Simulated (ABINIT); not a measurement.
## ZnSe (Stilleite): a self-consistent loop beyond G0W0, cycle by cycle

Wanted: G0W0 and self-consistent gaps of ZnSe (Stilleite), with the cost of the cycles.

Program: ABINIT 10.8.3. Level of theory: PBE and many-body steps on it, plane waves. Results are calculated unless marked as measured.

**What was measured.**

- Gap 2.695 ± 0.003 eV: excitonic gap from free-exciton PL, not corrected for exciton binding; photoluminescence; 300 K; bulk crystal (Bridgman-grown crystal, polished and etched) (“Alloy Disordering Effects on the Thermal Conductivity and Energy Gap Temperature Dependence of Cd1−xZnxSe Ternary Crystals Grown by the Bridgman Method”, 2023, pmc:10253836).

Most raw output is cut from this account.

## (1) The starting structure

The structure is cubic, space group F-43m (No. 216). The conventional cell has a = 5.668 Å, b = 5.668 Å, c = 5.668 Å, α = 90.00°, β = 90.00°, γ = 90.00°. Nearest to Zn lie 4 Se at 2.45 Å. Nearest to Se lie 4 Zn at 2.45 Å. Farther neighbours and most contacts between anions are not listed.

The cell and positions come from the Crystallography Open Database and are kept as given unless a step says otherwise.

## (2) Empty states on the mesh, 4×4×4 mesh, 103 bands

This step: ABINIT 10.8.3; DFT, PBE, plane waves, norm-conserving pseudopotentials.

The sums over transitions need many empty states on a uniform mesh; this step solves for them.

Contents of run.abi:

```
acell 3*1.0 Angstrom
rprim 
  -0.000000000000 2.833800000000 2.833800000000
  2.833800000000 -0.000000000000 2.833800000000
  2.833800000000 2.833800000000 0.000000000000
ntypat 2
znucl 30 34
natom 2
typat 1 2
xred 
  0.000000000000 0.000000000000 0.000000000000
  0.250000000000 0.250000000000 0.250000000000
pp_dirpath "pseudos"
pseudos "Zn.upf, Se.upf"
ecut 48
ngkpt 4 4 4
nshiftk 1
shiftk 0 0 0
kptopt 1
chksymbreak 0
iscf -2
irdden 1
istwfk *1
nband 103
nbdbuf 8
tolwfr 1e-09
nstep 60
prtvol 0
indata_prefix "in"
outdata_prefix "out"
tmpdata_prefix "tmp"
```

Started as:

```sh
> OMP_NUM_THREADS=1 mpirun -n 8 abinit run.abi > log
```

Elapsed: 39 s, on 8 MPI ranks of Arm Neoverse V1, shared host; peak memory 0.61 GiB; 4 min of CPU time.

Numbers from this step:

```yaml
gap: 1.288 eV
k_of_the_valence_top: 0, 0, 0
k_of_the_conduction_bottom: 0, 0, 0
least_direct_gap: 1.288 eV
k_points_computed: 8
lowest_point_of_the_top_converged_band_above_the_valence_top: 72.0152 eV
```

On this mesh the gap is 1.288 eV.

The density comes from a self-consistent run that is not shown.

## (3) Screening, 4×4×4 mesh, 95 bands, screening to 136.1 eV

The RPA dielectric matrix is built and inverted for each q.

This step: RPA screening on PBE, plane waves, norm-conserving pseudopotentials.

Edit run.abi of step 2 so:

```diff
@@ -20,10 +20,11 @@
 chksymbreak 0
-iscf -2
-irdden 1
 istwfk *1
-nband 103
-nbdbuf 8
-tolwfr 1e-09
-nstep 60
-prtvol 0
+occopt 1
+irdwfk 1
+optdriver 3
+nband 95
+ecuteps 5
+inclvkb 2
+awtr 1
+symchi 1
 indata_prefix "in"
```

It took 55 s on 8 MPI ranks; peak memory 1.9 GiB.

Numbers from this step:

```yaml
eps_infinity_with_local_fields_on_this_mesh_along_the_program_s_q_direction: 13.51
the_same_without_local_fields: 14.46
plasma_frequency: 36.51 eV
plane_waves_in_the_screening_matrix: 169
```

Local fields lower ε∞ by 7 %. On a Γ-centred mesh this coarse the value itself is usually too large, while a short band sum pulls it down.

## (4) G0W0

The self-energy is evaluated for the states that the input lists, and the levels follow from it, in one-shot runs by the linearised quasiparticle equation.

This step: G0W0 on PBE, plane waves, norm-conserving pseudopotentials.

Edit run.abi of step 3 so:

```diff
@@ -23,8 +23,15 @@
 irdwfk 1
-optdriver 3
+optdriver 4
 nband 95
+gwcalctyp 0
+ecutsigx 48
+symsigma 1
+nkptgw 1
+kptgw 
+  0.0000000000 0.0000000000 0.0000000000
+bdgw 
+  20 26
 ecuteps 5
-inclvkb 2
-awtr 1
-symchi 1
+irdscr 1
+ppmodel 1
 indata_prefix "in"
```

The job ended after 21 s (8 MPI ranks; peak memory 1.5 GiB).

Numbers from this step:

| Quantity | Value |
| --- | --- |
| G0W0 gap on the points computed | 2.008 eV |
| starting gap on the mesh | 1.288 eV |
| k of the valence top | 0, 0, 0 |
| k of the conduction bottom | 0, 0, 0 |
| Z at the valence top | 0.8 |
| Z at the conduction bottom | 0.817 |
| least direct G0W0 gap on the computed points | 2.008 eV |

The gap on the mesh goes from 1.29 eV to 2.01 eV, a correction of +0.72 eV.

## (5) Self-consistent COHSEX, cycle 1

This step: self-consistent COHSEX on PBE, plane waves, norm-conserving pseudopotentials.

Edit run.abi of step 4 so:

```diff
@@ -25,13 +25,27 @@
 nband 95
-gwcalctyp 0
+gwcalctyp 27
 ecutsigx 48
-symsigma 1
-nkptgw 1
+symsigma 0
+nkptgw 8
 kptgw 
   0.0000000000 0.0000000000 0.0000000000
+  0.2500000000 0.0000000000 0.0000000000
+  0.5000000000 0.0000000000 0.0000000000
+  0.2500000000 0.2500000000 0.0000000000
+  0.5000000000 0.2500000000 0.0000000000
+  -0.2500000000 0.2500000000 0.0000000000
+  0.5000000000 0.5000000000 0.0000000000
+  -0.2500000000 0.5000000000 0.2500000000
 bdgw 
-  20 26
+  15 32
+  15 32
+  15 32
+  15 32
+  15 32
+  15 32
+  15 32
+  15 32
 ecuteps 5
 irdscr 1
-ppmodel 1
+rhoqpmix 0.3
 indata_prefix "in"
```

Wall time 4.8 min (8 MPI ranks); peak memory 3.5 GiB.

Numbers from this step:

| Item | Value |
| --- | --- |
| quasiparticle gap on the mesh | 2.452 eV |
| gap of the density functional on the mesh | 1.288 eV |
| k of the valence top | 0, 0, 0 |
| k of the conduction bottom | 0, 0, 0 |
| Z at the valence top | 1 |
| Z at the conduction bottom | 1 |
| least direct quasiparticle gap on the computed points | 2.452 eV |

Against G0W0 in ABINIT (4×4×4 mesh, 95 bands, screening to 136.1 eV, Godby-Needs plasmon pole), the gap moves by +0.444 eV.

## (6) Screening, 4×4×4 mesh, 95 bands, screening to 136.1 eV

This step: RPA screening on PBE, plane waves, norm-conserving pseudopotentials.

Contents of run.abi:

```
acell 3*1.0 Angstrom
rprim 
  -0.000000000000 2.833800000000 2.833800000000
  2.833800000000 -0.000000000000 2.833800000000
  2.833800000000 2.833800000000 0.000000000000
ntypat 2
znucl 30 34
natom 2
typat 1 2
xred 
  0.000000000000 0.000000000000 0.000000000000
  0.250000000000 0.250000000000 0.250000000000
pp_dirpath "pseudos"
pseudos "Zn.upf, Se.upf"
ecut 48
ngkpt 4 4 4
nshiftk 1
shiftk 0 0 0
kptopt 1
chksymbreak 0
istwfk *1
occopt 1
irdwfk 1
optdriver 3
nband 95
ecuteps 5
inclvkb 2
awtr 1
symchi 1
gwcalctyp 27
nfreqre 1
nfreqim 0
mbpt_sciss 1.470 eV
nqptdm 1
qptdm 
  0 0 0
indata_prefix "in"
outdata_prefix "out"
tmpdata_prefix "tmp"
```

Wall time 16 s (8 MPI ranks); peak memory 1.9 GiB.

Numbers from this step:

| Quantity | Value |
| --- | --- |
| ε∞ with local fields, on this mesh, along the program's q direction | 9.020 |
| the same without local fields | 9.661 |
| plasma frequency | 36.51 eV |
| plane waves in the screening matrix | 169 |

This screening uses the functional's bands under a rigid shift, the mean opening of the cycle before.

## (7) Screening, 4×4×4 mesh, 95 bands, screening to 136.1 eV

This step: RPA screening on PBE from quasiparticle energies and orbitals, plane waves, norm-conserving pseudopotentials.

Edit run.abi of step 6 so:

```diff
@@ -32,6 +32,12 @@
 nfreqim 0
-mbpt_sciss 1.470 eV
-nqptdm 1
+irdqps 1
+nqptdm 7
 qptdm 
-  0 0 0
+  0.2500000000 0.0000000000 0.0000000000
+  0.5000000000 0.0000000000 0.0000000000
+  0.2500000000 0.2500000000 0.0000000000
+  0.5000000000 0.2500000000 0.0000000000
+  -0.2500000000 0.2500000000 0.0000000000
+  0.5000000000 0.5000000000 0.0000000000
+  -0.2500000000 0.5000000000 0.2500000000
 indata_prefix "in"
```

Contents of mrgscr.stdin:

```
2
merged
q0_SCR
out_SCR
1
```

Started as:

```sh
> OMP_NUM_THREADS=1 mpirun -n 8 abinit run.abi > log; mrgscr < mrgscr.stdin
```

It took 75 s on 8 MPI ranks; peak memory 1.7 GiB.

Numbers from this step:

```
plasma frequency                    : 36.51 eV
plane waves in the screening matrix : 169
```

This screening reads the quasiparticle levels of the cycle before.

## (8) Self-consistent COHSEX, cycle 2

The corrected levels of the last cycle go back in.

This step: self-consistent COHSEX on PBE, plane waves, norm-conserving pseudopotentials.

Edit run.abi of step 7 so:

```diff
@@ -23,14 +23,10 @@
 irdwfk 1
-optdriver 3
+optdriver 4
 nband 95
-ecuteps 5
-inclvkb 2
-awtr 1
-symchi 1
 gwcalctyp 27
-nfreqre 1
-nfreqim 0
-irdqps 1
-nqptdm 7
-qptdm 
+ecutsigx 48
+symsigma 0
+nkptgw 8
+kptgw 
+  0.0000000000 0.0000000000 0.0000000000
   0.2500000000 0.0000000000 0.0000000000
@@ -42,2 +38,15 @@
   -0.2500000000 0.5000000000 0.2500000000
+bdgw 
+  15 32
+  15 32
+  15 32
+  15 32
+  15 32
+  15 32
+  15 32
+  15 32
+ecuteps 5
+irdscr 1
+irdqps 1
+rhoqpmix 0.3
 indata_prefix "in"
```

Started as:

```sh
> OMP_NUM_THREADS=1 mpirun -n 8 abinit run.abi > log
```

Elapsed: 3.9 min, on 8 MPI ranks; peak memory 3.4 GiB.

Numbers from this step:

| Property | Result |
| --- | --- |
| quasiparticle gap on the mesh | 2.809 eV |
| gap of the density functional on the mesh | 1.288 eV |
| k of the valence top | 0, 0, 0 |
| k of the conduction bottom | 0, 0, 0 |
| least direct quasiparticle gap on the computed points | 2.809 eV |

Against the cycle before, the gap moves by +0.357 eV.

## (9) Screening, 4×4×4 mesh, 95 bands, screening to 136.1 eV

This step: RPA screening on PBE, plane waves, norm-conserving pseudopotentials.

Contents of run.abi:

```
acell 3*1.0 Angstrom
rprim 
  -0.000000000000 2.833800000000 2.833800000000
  2.833800000000 -0.000000000000 2.833800000000
  2.833800000000 2.833800000000 0.000000000000
ntypat 2
znucl 30 34
natom 2
typat 1 2
xred 
  0.000000000000 0.000000000000 0.000000000000
  0.250000000000 0.250000000000 0.250000000000
pp_dirpath "pseudos"
pseudos "Zn.upf, Se.upf"
ecut 48
ngkpt 4 4 4
nshiftk 1
shiftk 0 0 0
kptopt 1
chksymbreak 0
istwfk *1
occopt 1
irdwfk 1
optdriver 3
nband 95
ecuteps 5
inclvkb 2
awtr 1
symchi 1
gwcalctyp 27
nfreqre 1
nfreqim 0
mbpt_sciss 1.828 eV
nqptdm 1
qptdm 
  0 0 0
indata_prefix "in"
outdata_prefix "out"
tmpdata_prefix "tmp"
```

The job ended after 7.7 s (8 MPI ranks; peak memory 1.6 GiB).

This step gave:

```yaml
eps_infinity_with_local_fields_on_this_mesh_along_the_program_s_q_direction: 8.450
the_same_without_local_fields: 9.045
plasma_frequency: 36.51 eV
plane_waves_in_the_screening_matrix: 169
```

This screening uses the functional's bands under a rigid shift, the mean opening of the cycle before.

## (10) Screening, 4×4×4 mesh, 95 bands, screening to 136.1 eV

This step: RPA screening on PBE from quasiparticle energies and orbitals, plane waves, norm-conserving pseudopotentials.

Edit run.abi of step 9 so:

```diff
@@ -32,6 +32,12 @@
 nfreqim 0
-mbpt_sciss 1.828 eV
-nqptdm 1
+irdqps 1
+nqptdm 7
 qptdm 
-  0 0 0
+  0.2500000000 0.0000000000 0.0000000000
+  0.5000000000 0.0000000000 0.0000000000
+  0.2500000000 0.2500000000 0.0000000000
+  0.5000000000 0.2500000000 0.0000000000
+  -0.2500000000 0.2500000000 0.0000000000
+  0.5000000000 0.5000000000 0.0000000000
+  -0.2500000000 0.5000000000 0.2500000000
 indata_prefix "in"
```

mrgscr.stdin is that of step 7.

Started as:

```sh
> OMP_NUM_THREADS=1 mpirun -n 8 abinit run.abi > log; mrgscr < mrgscr.stdin
```

Elapsed: 32 s, on 8 MPI ranks; peak memory 1.7 GiB.

Numbers from this step:

```
plasma frequency                    : 36.51 eV
plane waves in the screening matrix : 169
```

This screening reads the quasiparticle levels of the cycle before.

## (11) Self-consistent COHSEX, cycle 3

This step: self-consistent COHSEX on PBE, plane waves, norm-conserving pseudopotentials.

Edit run.abi of step 10 so:

```diff
@@ -23,14 +23,10 @@
 irdwfk 1
-optdriver 3
+optdriver 4
 nband 95
-ecuteps 5
-inclvkb 2
-awtr 1
-symchi 1
 gwcalctyp 27
-nfreqre 1
-nfreqim 0
-irdqps 1
-nqptdm 7
-qptdm 
+ecutsigx 48
+symsigma 0
+nkptgw 8
+kptgw 
+  0.0000000000 0.0000000000 0.0000000000
   0.2500000000 0.0000000000 0.0000000000
@@ -42,2 +38,15 @@
   -0.2500000000 0.5000000000 0.2500000000
+bdgw 
+  15 32
+  15 32
+  15 32
+  15 32
+  15 32
+  15 32
+  15 32
+  15 32
+ecuteps 5
+irdscr 1
+irdqps 1
+rhoqpmix 0.3
 indata_prefix "in"
```

Started as:

```sh
> OMP_NUM_THREADS=1 mpirun -n 8 abinit run.abi > log
```

Elapsed: 3.5 min, on 8 MPI ranks; peak memory 3.4 GiB; 23 min of CPU time.

Numbers from this step:

```
quasiparticle gap on the mesh                         : 2.901 eV
gap of the density functional on the mesh             : 1.288 eV
k of the valence top                                  : 0, 0, 0
k of the conduction bottom                            : 0, 0, 0
least direct quasiparticle gap on the computed points : 2.901 eV
```

Against the cycle before, the gap moves by +0.092 eV.

## (12) Screening, 4×4×4 mesh, 95 bands, screening to 136.1 eV

This step: RPA screening on PBE, plane waves, norm-conserving pseudopotentials.

Contents of run.abi:

```
acell 3*1.0 Angstrom
rprim 
  -0.000000000000 2.833800000000 2.833800000000
  2.833800000000 -0.000000000000 2.833800000000
  2.833800000000 2.833800000000 0.000000000000
ntypat 2
znucl 30 34
natom 2
typat 1 2
xred 
  0.000000000000 0.000000000000 0.000000000000
  0.250000000000 0.250000000000 0.250000000000
pp_dirpath "pseudos"
pseudos "Zn.upf, Se.upf"
ecut 48
ngkpt 4 4 4
nshiftk 1
shiftk 0 0 0
kptopt 1
chksymbreak 0
istwfk *1
occopt 1
irdwfk 1
optdriver 3
nband 95
ecuteps 5
inclvkb 2
awtr 1
symchi 1
gwcalctyp 27
nfreqre 1
nfreqim 0
mbpt_sciss 1.911 eV
nqptdm 1
qptdm 
  0 0 0
indata_prefix "in"
outdata_prefix "out"
tmpdata_prefix "tmp"
```

The job ended after 14 s (8 MPI ranks; peak memory 1.8 GiB; 84 s of CPU time).

This step gave:

```yaml
eps_infinity_with_local_fields_on_this_mesh_along_the_program_s_q_direction: 8.332
the_same_without_local_fields: 8.917
plasma_frequency: 36.51 eV
plane_waves_in_the_screening_matrix: 169
```

This screening uses the functional's bands under a rigid shift, the mean opening of the cycle before.

## (13) Screening, 4×4×4 mesh, 95 bands, screening to 136.1 eV

This step: RPA screening on PBE from quasiparticle energies and orbitals, plane waves, norm-conserving pseudopotentials.

Edit run.abi of step 12 so:

```diff
@@ -32,6 +32,12 @@
 nfreqim 0
-mbpt_sciss 1.911 eV
-nqptdm 1
+irdqps 1
+nqptdm 7
 qptdm 
-  0 0 0
+  0.2500000000 0.0000000000 0.0000000000
+  0.5000000000 0.0000000000 0.0000000000
+  0.2500000000 0.2500000000 0.0000000000
+  0.5000000000 0.2500000000 0.0000000000
+  -0.2500000000 0.2500000000 0.0000000000
+  0.5000000000 0.5000000000 0.0000000000
+  -0.2500000000 0.5000000000 0.2500000000
 indata_prefix "in"
```

mrgscr.stdin is that of step 10.

Started as:

```sh
> OMP_NUM_THREADS=1 mpirun -n 8 abinit run.abi > log; mrgscr < mrgscr.stdin
```

It took 30 s on 8 MPI ranks; peak memory 1.7 GiB.

This step gave:

```yaml
plasma_frequency: 36.51 eV
plane_waves_in_the_screening_matrix: 169
```

This screening reads the quasiparticle levels of the cycle before.

(Part 1 of 2 ends here.)

[Paths, hosts, dates, memory and timing lines, banners, echoed tables and standing remarks are left out of the program output.]

[Logs are printed without paths, hosts, clocks, repeated set-up lines and the standing remarks that a program may print on its own settings, such as how far it seeks lower states.]

[Runs of the session that timed out or met a known fault of the program may be left out.]

[Hosts, paths, dates, database ids (printed as entryN), source tags and the programs' standing remarks are cut or masked in the printed files.]

[G0W0 gaps are taken among the corrected bands and points alone; a level outside them can change the order at an edge.]

[Where the unnamed code stands beside ABINIT at settings called matched, ABINIT's density can come from a denser mesh and the files from another edition; pairs whose starting gaps differed by over 0.03 eV were left out, so agreement reads better than it is.]
